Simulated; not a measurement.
# LaVO3: which magnetic order is lowest, part 3 of 3

Does LaVO3 prefer parallel or opposed moments?

Plane-wave spin-polarised DFT; first run at PBEsol with U = 3.2 eV on V d; each input names its own settings.

So far, largest site moment (μB): step 2 (order 1, typed as ferro ++++) 1.50; step 3 (start 2: antiferro +−+−) 1.46; step 4 (start 3: antiferro +−−+) 1.47; step 5 (start 4: antiferro ++−−) 1.49; step 6 (run 5 (antiferro q=(0,1/2,0) +−+−+−+−)) 1.49.

### 7. Start 6: antiferro +−+−

Level of this step: PBEsol with U = 3.2 eV on V d; plane-wave spin-polarised DFT, collinear, default PAW files, self-consistent single point.

An open shell under U can end in several orbital states, so this order is run again from the occupation matrices of the lowest run so far.

input.yaml reads:

```yaml
crystal:
  lattice:
    - [5.5581, 0.0, 0.0]
    - [0.0, 7.83421, 0.0]
    - [0.0, 0.0, 5.54862]
  atoms:
    - { symbol: La, position: [0.0318, 0.25, 0.9954] }
    - { symbol: La, position: [0.4682, 0.75, 0.4954] }
    - { symbol: La, position: [0.5318, 0.25, 0.5046] }
    - { symbol: La, position: [0.9682, 0.75, 0.0046] }
    - { symbol: V, position: [0.5, 0.0, 0.0], spin: 2.0 }
    - { symbol: V, position: [0.0, 0.0, 0.5], spin: -2.0 }
    - { symbol: V, position: [0.0, 0.5, 0.5], spin: 2.0 }
    - { symbol: V, position: [0.5, 0.5, 0.0], spin: -2.0 }
    - { symbol: O, position: [0.4876, 0.25, 0.0724] }
    - { symbol: O, position: [0.0124, 0.75, 0.5724] }
    - { symbol: O, position: [0.9876, 0.25, 0.4276] }
    - { symbol: O, position: [0.5124, 0.75, 0.9276] }
    - { symbol: O, position: [0.2848, 0.0392, 0.7168] }
    - { symbol: O, position: [0.2152, 0.9608, 0.2168] }
    - { symbol: O, position: [0.7848, 0.4608, 0.7832] }
    - { symbol: O, position: [0.7152, 0.5392, 0.2832] }
    - { symbol: O, position: [0.7152, 0.9608, 0.2832] }
    - { symbol: O, position: [0.7848, 0.0392, 0.7832] }
    - { symbol: O, position: [0.2152, 0.5392, 0.2168] }
    - { symbol: O, position: [0.2848, 0.4608, 0.7168] }
magnetization:
  spin_polarized: true
kpoints:
  mp_grid: { grid: [6, 4, 6] }
hamiltonian:
  xc: pbesol
  hubbard:
    occupation_matrices:
      a4_more:
        matrix:
          - [0.7317, 0.1164, -0.3202, -0.0782, -0.0058]
          - [0.1164, 0.2982, -0.0753, -0.0212, -0.0713]
          - [-0.3202, -0.0753, 0.3654, 0.0895, -0.0175]
          - [-0.0782, -0.0212, 0.0895, 0.2584, -0.0458]
          - [-0.0058, -0.0713, -0.0175, -0.0458, 0.9571]
      a4_less:
        matrix:
          - [0.1186, -0.0274, 0.023, 0.0464, -0.0005]
          - [-0.0274, 0.2034, -0.0006, 0.0115, 0.0258]
          - [0.023, -0.0006, 0.1094, 0.0216, 0.0005]
          - [0.0464, 0.0115, 0.0216, 0.1806, 0.0046]
          - [-0.0005, 0.0258, 0.0005, 0.0046, 0.095]
      a5_more:
        matrix:
          - [0.7317, -0.1164, 0.3202, -0.0782, -0.0058]
          - [-0.1164, 0.2982, -0.0753, 0.0212, 0.0713]
          - [0.3202, -0.0753, 0.3654, -0.0895, 0.0175]
          - [-0.0782, 0.0212, -0.0895, 0.2584, -0.0458]
          - [-0.0058, 0.0713, 0.0175, -0.0458, 0.9571]
      a5_less:
        matrix:
          - [0.1186, 0.0274, -0.023, 0.0464, -0.0005]
          - [0.0274, 0.2034, -0.0006, -0.0115, -0.0258]
          - [-0.023, -0.0006, 0.1094, -0.0216, -0.0005]
          - [0.0464, -0.0115, -0.0216, 0.1806, 0.0046]
          - [-0.0005, -0.0258, -0.0005, 0.0046, 0.095]
      a6_more:
        matrix:
          - [0.7317, -0.1164, -0.3202, -0.0782, 0.0058]
          - [-0.1164, 0.2982, 0.0753, 0.0212, -0.0713]
          - [-0.3202, 0.0753, 0.3654, 0.0895, 0.0175]
          - [-0.0782, 0.0212, 0.0895, 0.2584, 0.0458]
          - [0.0058, -0.0713, 0.0175, 0.0458, 0.9571]
      a6_less:
        matrix:
          - [0.1186, 0.0274, 0.023, 0.0464, 0.0005]
          - [0.0274, 0.2034, 0.0006, -0.0115, 0.0258]
          - [0.023, 0.0006, 0.1094, 0.0216, -0.0005]
          - [0.0464, -0.0115, 0.0216, 0.1806, -0.0046]
          - [0.0005, 0.0258, -0.0005, -0.0046, 0.095]
      a7_more:
        matrix:
          - [0.7317, 0.1164, 0.3202, -0.0782, 0.0058]
          - [0.1164, 0.2982, 0.0753, -0.0212, 0.0713]
          - [0.3202, 0.0753, 0.3654, -0.0895, -0.0175]
          - [-0.0782, -0.0212, -0.0895, 0.2584, 0.0458]
          - [0.0058, 0.0713, -0.0175, 0.0458, 0.9571]
      a7_less:
        matrix:
          - [0.1186, -0.0274, -0.023, 0.0464, 0.0005]
          - [-0.0274, 0.2034, 0.0006, 0.0115, -0.0258]
          - [-0.023, 0.0006, 0.1094, -0.0216, 0.0005]
          - [0.0464, 0.0115, -0.0216, 0.1806, -0.0046]
          - [0.0005, -0.0258, 0.0005, -0.0046, 0.095]
    sites:
      - { site: 4, l: d, u_eff: 3.2, starting_ns: [{ spin: up, occupation_matrix: a4_more }, { spin: down, occupation_matrix: a4_less }] }
      - { site: 5, l: d, u_eff: 3.2, starting_ns: [{ spin: up, occupation_matrix: a5_less }, { spin: down, occupation_matrix: a5_more }] }
      - { site: 6, l: d, u_eff: 3.2, starting_ns: [{ spin: up, occupation_matrix: a6_more }, { spin: down, occupation_matrix: a6_less }] }
      - { site: 7, l: d, u_eff: 3.2, starting_ns: [{ spin: up, occupation_matrix: a7_less }, { spin: down, occupation_matrix: a7_more }] }
scf:
  occupations: { method: fermi_dirac, width: 0.02 }
  lower_state_search: "off"
checkpoint:
  write: ground.run
  compress: false
  write_wavefunctions: false
  write_every: 100000
```

Command:

```
> dft run input.yaml --threads 32 --pin off --max-ram 92160MiB --backend cuda --events-out ev --progress --plain --runs-dir out --max-vram 78GiB
```

Numbers of over 12 decimals in the logs are rounded to 6 here.

What it wrote:

```text
[...]
Crystal: 20 atoms, lattice volume = 241.605 Å³
Basis set: ecut = 420 eV, 4751 PW (Γ)
Bands: 108, of which v1, the nominal top of the filled ones, is band 84 counted from 1 (83 counted from 0)
Symmetry: 4 space group operations
[...]
k-points: 56 of 144
[...]
Starting moments: Σ|m| = 8 μB on 4 of 20 sites
[...]
Free energy (F): -42936.635349 eV
[...]
Internal energy: -42936.635349 eV  (E = F + TS)
E sigma→0 (E₀):  -42936.635349 eV
Fermi energy:    13.735658 eV
[...]
--- Specified on-site occupations, and those of the state reported ---
  electrons in the specified blocks: 13.2712 specified, 13.2609 found
[...]
Occupation matrices written to <dir>
[key lines of the parts left out:]
SCF converged after 33 iterations
Magnetization: 0.0000 μB (84.0000 up, 84.0000 down)
```

It took 8.6 s on 1 × NVIDIA GB200 with 32 threads of Arm Neoverse V2, shared host; peak memory 1.5 GiB.

The run ends antiferromagnetic, with moments up to 1.46 μB, 4.01 meV an atom below the first run in free energy.

It ends on the same state as the earlier run of this order.

### 8. Run 7 (antiferro +−−+)

An open shell under U can end in several orbital states, so this order is run again from the occupation matrices of the lowest run so far.

input.yaml, as its differences from that of step 7:

```diff
@@ -12,4 +12,4 @@
     - { symbol: V, position: [0.0, 0.0, 0.5], spin: -2.0 }
-    - { symbol: V, position: [0.0, 0.5, 0.5], spin: 2.0 }
-    - { symbol: V, position: [0.5, 0.5, 0.0], spin: -2.0 }
+    - { symbol: V, position: [0.0, 0.5, 0.5], spin: -2.0 }
+    - { symbol: V, position: [0.5, 0.5, 0.0], spin: 2.0 }
     - { symbol: O, position: [0.4876, 0.25, 0.0724] }
@@ -93,4 +93,4 @@
       - { site: 5, l: d, u_eff: 3.2, starting_ns: [{ spin: up, occupation_matrix: a5_less }, { spin: down, occupation_matrix: a5_more }] }
-      - { site: 6, l: d, u_eff: 3.2, starting_ns: [{ spin: up, occupation_matrix: a6_more }, { spin: down, occupation_matrix: a6_less }] }
-      - { site: 7, l: d, u_eff: 3.2, starting_ns: [{ spin: up, occupation_matrix: a7_less }, { spin: down, occupation_matrix: a7_more }] }
+      - { site: 6, l: d, u_eff: 3.2, starting_ns: [{ spin: up, occupation_matrix: a6_less }, { spin: down, occupation_matrix: a6_more }] }
+      - { site: 7, l: d, u_eff: 3.2, starting_ns: [{ spin: up, occupation_matrix: a7_more }, { spin: down, occupation_matrix: a7_less }] }
 scf:
```

What it wrote:

```text
[...]
Crystal: 20 atoms, lattice volume = 241.605 Å³
Basis set: ecut = 420 eV, 4751 PW (Γ)
Bands: 108, of which v1, the nominal top of the filled ones, is band 84 counted from 1 (83 counted from 0)
Symmetry: 4 space group operations
[...]
k-points: 60 of 144
[...]
Starting moments: Σ|m| = 8 μB on 4 of 20 sites
[...]
SCF iter   1: F=—  HF=-42935.998398 eV  |F-HF|=—  |Δ(HF+E_count)|=         —  Δρ=4.21e-2 (↑4.21e-2 ↓4.21e-2)  dr2=7.71e0  dr2_m=1.22e0  M=0.000 μB ∫|m|=8.120 μB  β_m=0.30  ethr=3.10e-3  ⟨swp⟩=4.0  Hψ=42525  notcnv=0
[...]
SCF iter   2: F=—  HF=-42935.744719 eV  |F-HF|=—  |Δ(HF+E_count)|=   2.54e-1  Δρ=2.66e-2 (↑2.66e-2 ↓2.66e-2)  dr2=2.22e0  dr2_m=6.86e-1  M=0.000 μB ∫|m|=8.075 μB  β_m=0.30  ethr=3.10e-3  ⟨swp⟩=2.8  Hψ=20322  notcnv=0  defer=2160
[...]
SCF 1 converged in 52 iterations: F = -42936.595601 eV  dr2 = 2.20e-8
[...]
SCF converged after 52 iterations
[...]
--- Band table (eV; the first three rows and the last of 120) ---
[...]
Occupation matrices written to <dir>
```

Wall time 74 s (1 × NVIDIA GB200 with 32 threads); peak memory 4.1 GiB.

The program warns that the typed orbital occupations were not kept in this run.

The run ends antiferromagnetic, with moments up to 1.47 μB, 2.02 meV an atom below the first run in free energy.

It ends on the same state as the earlier run of this order.

### 9. Order 8, typed as ferro ++++

An open shell under U can end in several orbital states, so this order is run again from the occupation matrices of the lowest run so far.

input.yaml, as its differences from that of step 8:

```diff
@@ -11,4 +11,4 @@
     - { symbol: V, position: [0.5, 0.0, 0.0], spin: 2.0 }
-    - { symbol: V, position: [0.0, 0.0, 0.5], spin: -2.0 }
-    - { symbol: V, position: [0.0, 0.5, 0.5], spin: -2.0 }
+    - { symbol: V, position: [0.0, 0.0, 0.5], spin: 2.0 }
+    - { symbol: V, position: [0.0, 0.5, 0.5], spin: 2.0 }
     - { symbol: V, position: [0.5, 0.5, 0.0], spin: 2.0 }
@@ -92,4 +92,4 @@
       - { site: 4, l: d, u_eff: 3.2, starting_ns: [{ spin: up, occupation_matrix: a4_more }, { spin: down, occupation_matrix: a4_less }] }
-      - { site: 5, l: d, u_eff: 3.2, starting_ns: [{ spin: up, occupation_matrix: a5_less }, { spin: down, occupation_matrix: a5_more }] }
-      - { site: 6, l: d, u_eff: 3.2, starting_ns: [{ spin: up, occupation_matrix: a6_less }, { spin: down, occupation_matrix: a6_more }] }
+      - { site: 5, l: d, u_eff: 3.2, starting_ns: [{ spin: up, occupation_matrix: a5_more }, { spin: down, occupation_matrix: a5_less }] }
+      - { site: 6, l: d, u_eff: 3.2, starting_ns: [{ spin: up, occupation_matrix: a6_more }, { spin: down, occupation_matrix: a6_less }] }
       - { site: 7, l: d, u_eff: 3.2, starting_ns: [{ spin: up, occupation_matrix: a7_more }, { spin: down, occupation_matrix: a7_less }] }
```

What it wrote:

```text
[...]
Crystal: 20 atoms, lattice volume = 241.605 Å³
Basis set: ecut = 420 eV, 4751 PW (Γ)
Bands: 108, of which v1, the nominal top of the filled ones, is band 84 counted from 1 (83 counted from 0)
Symmetry: 8 space group operations
[...]
k-points: 48 of 144
[...]
Starting moments: Σ|m| = 8 μB on 4 of 20 sites
[...]
Free energy (F): -42936.555245 eV
[...]
Internal energy: -42936.555245 eV  (E = F + TS)
E sigma→0 (E₀):  -42936.555245 eV
Fermi energy:    14.002363 eV
[...]
--- Specified on-site occupations, and those of the state reported ---
  electrons in the specified blocks: 13.2712 specified, 13.2492 found
[...]
Occupation matrices written to <dir>
[key lines of the parts left out:]
SCF converged after 22 iterations
Magnetization: 8.0000 μB (88.0000 up, 80.0000 down)
```

Wall time 10 s (1 × NVIDIA GB200 with 32 threads); peak memory 1.7 GiB.

The run ends ferromagnetic, with moments up to 1.50 μB.

It ends on the same state as the earlier run of this order.

### 10. The states side by side

Lowest of the starts tried; no proof of the ground state. Ranking, by row:

| typed order | final state | order kept | energy over the lowest (meV an atom) | energy (meV a magnetic atom) | largest moment (μB) | net moment (μB a cell) | atoms |
| --- | --- | --- | --- | --- | --- | --- | --- |
| antiferro ++-- | antiferromagnetic | yes | 0 | 0 | 1.485 | 0 | 20 |
| antiferro +-+- | antiferromagnetic | yes | 1.339 | 6.697 | 1.464 | 0 | 20 |
| antiferro q=(0,1/2,0) +-+-+-+- | antiferromagnetic | yes | 2.659 | 13.3 | 1.492 | 0 | 40 |
| antiferro +--+ | antiferromagnetic | yes | 3.327 | 16.63 | 1.474 | 0 | 20 |
| ferro ++++ | ferromagnetic | yes | 5.345 | 26.72 | 1.499 | 8 | 20 |

### 11. Against a Heisenberg model

Couplings from a run on the lowest state (constrained moments), the nearest shells, then any above a tenth of the largest J:

| pair | distance (Å) | mean J (meV) | range within the shell (meV) |
| --- | --- | --- | --- |
| V–V | 3.92 | -5.85 | 0 |
| V–V | 3.93 | 1.47 | 0 |
| V–V | 5.55 | -0.210 | 0.27 |
| V–V | 5.56 | -0.133 | 0 |
| V–V | 6.79 | -0.0170 | 0.013 |
| V–V | 7.83 | 0.0748 | 0 |
| V–V | 7.85 | 0.0273 | 0.11 |

With E = −Σ J e·e over ordered pairs, summed pair by pair out to 8.76 Å, the orders cost (meV a magnetic atom):

| typed order | self-consistent | from the couplings |
| --- | --- | --- |
| antiferro ++-- | 0.0 | 0.0 |
| antiferro +-+- | 6.7 | 14.4 |
| antiferro q=(0,1/2,0) +-+-+-+- | 13.3 | 13.5 |
| antiferro +--+ | 16.6 | 35.5 |
| ferro ++++ | 26.7 | 26.3 |

### 12. Results

```
lowest state found                : antiferromagnetic (typed antiferro ++−−)
largest site moment in that state : 1.49 μB
net moment a cell in that state   : 0 μB
next state                        : antiferromagnetic, 6.70 meV a magnetic atom higher
```

In words: Of the runs that finished, the antiferromagnetic state from the start «antiferro ++−−» lies lowest, with moments up to 1.49 μB, 6.7 meV a magnetic atom below the next, another antiferromagnetic state. The moments on V change by no more than 3 % between the orders, so they keep their size. Some runs did not keep the orbital occupations they were started from; how far that moves their energies was not tested. The couplings rank the orders otherwise than the self-consistent runs; why was not tested.

What this leaves open: Only 5 distinct collinear end states were compared; further patterns, canted and longer-period orders are not in the ranking. The cell is a database entry; whether it is the phase that this substance takes at low temperature was not checked, so the results belong to this structure alone. The program's own search for lower states was off in the run that this rests on.

[Logs and program files are shortened in this print: banners, set-up blocks, solver, clock and traceback lines can be left out without a mark of their own.]

[Logs are printed without paths, hosts, clocks, repeated set-up lines and the standing remarks that a program may print on its own settings, such as how far it seeks lower states.]

[Hosts, paths, dates, database ids (printed as entryN), source tags and the programs' standing remarks are cut or masked in the printed files.]

[Where a cell is said to come from a database of computed structures, the database is the Materials Project.]
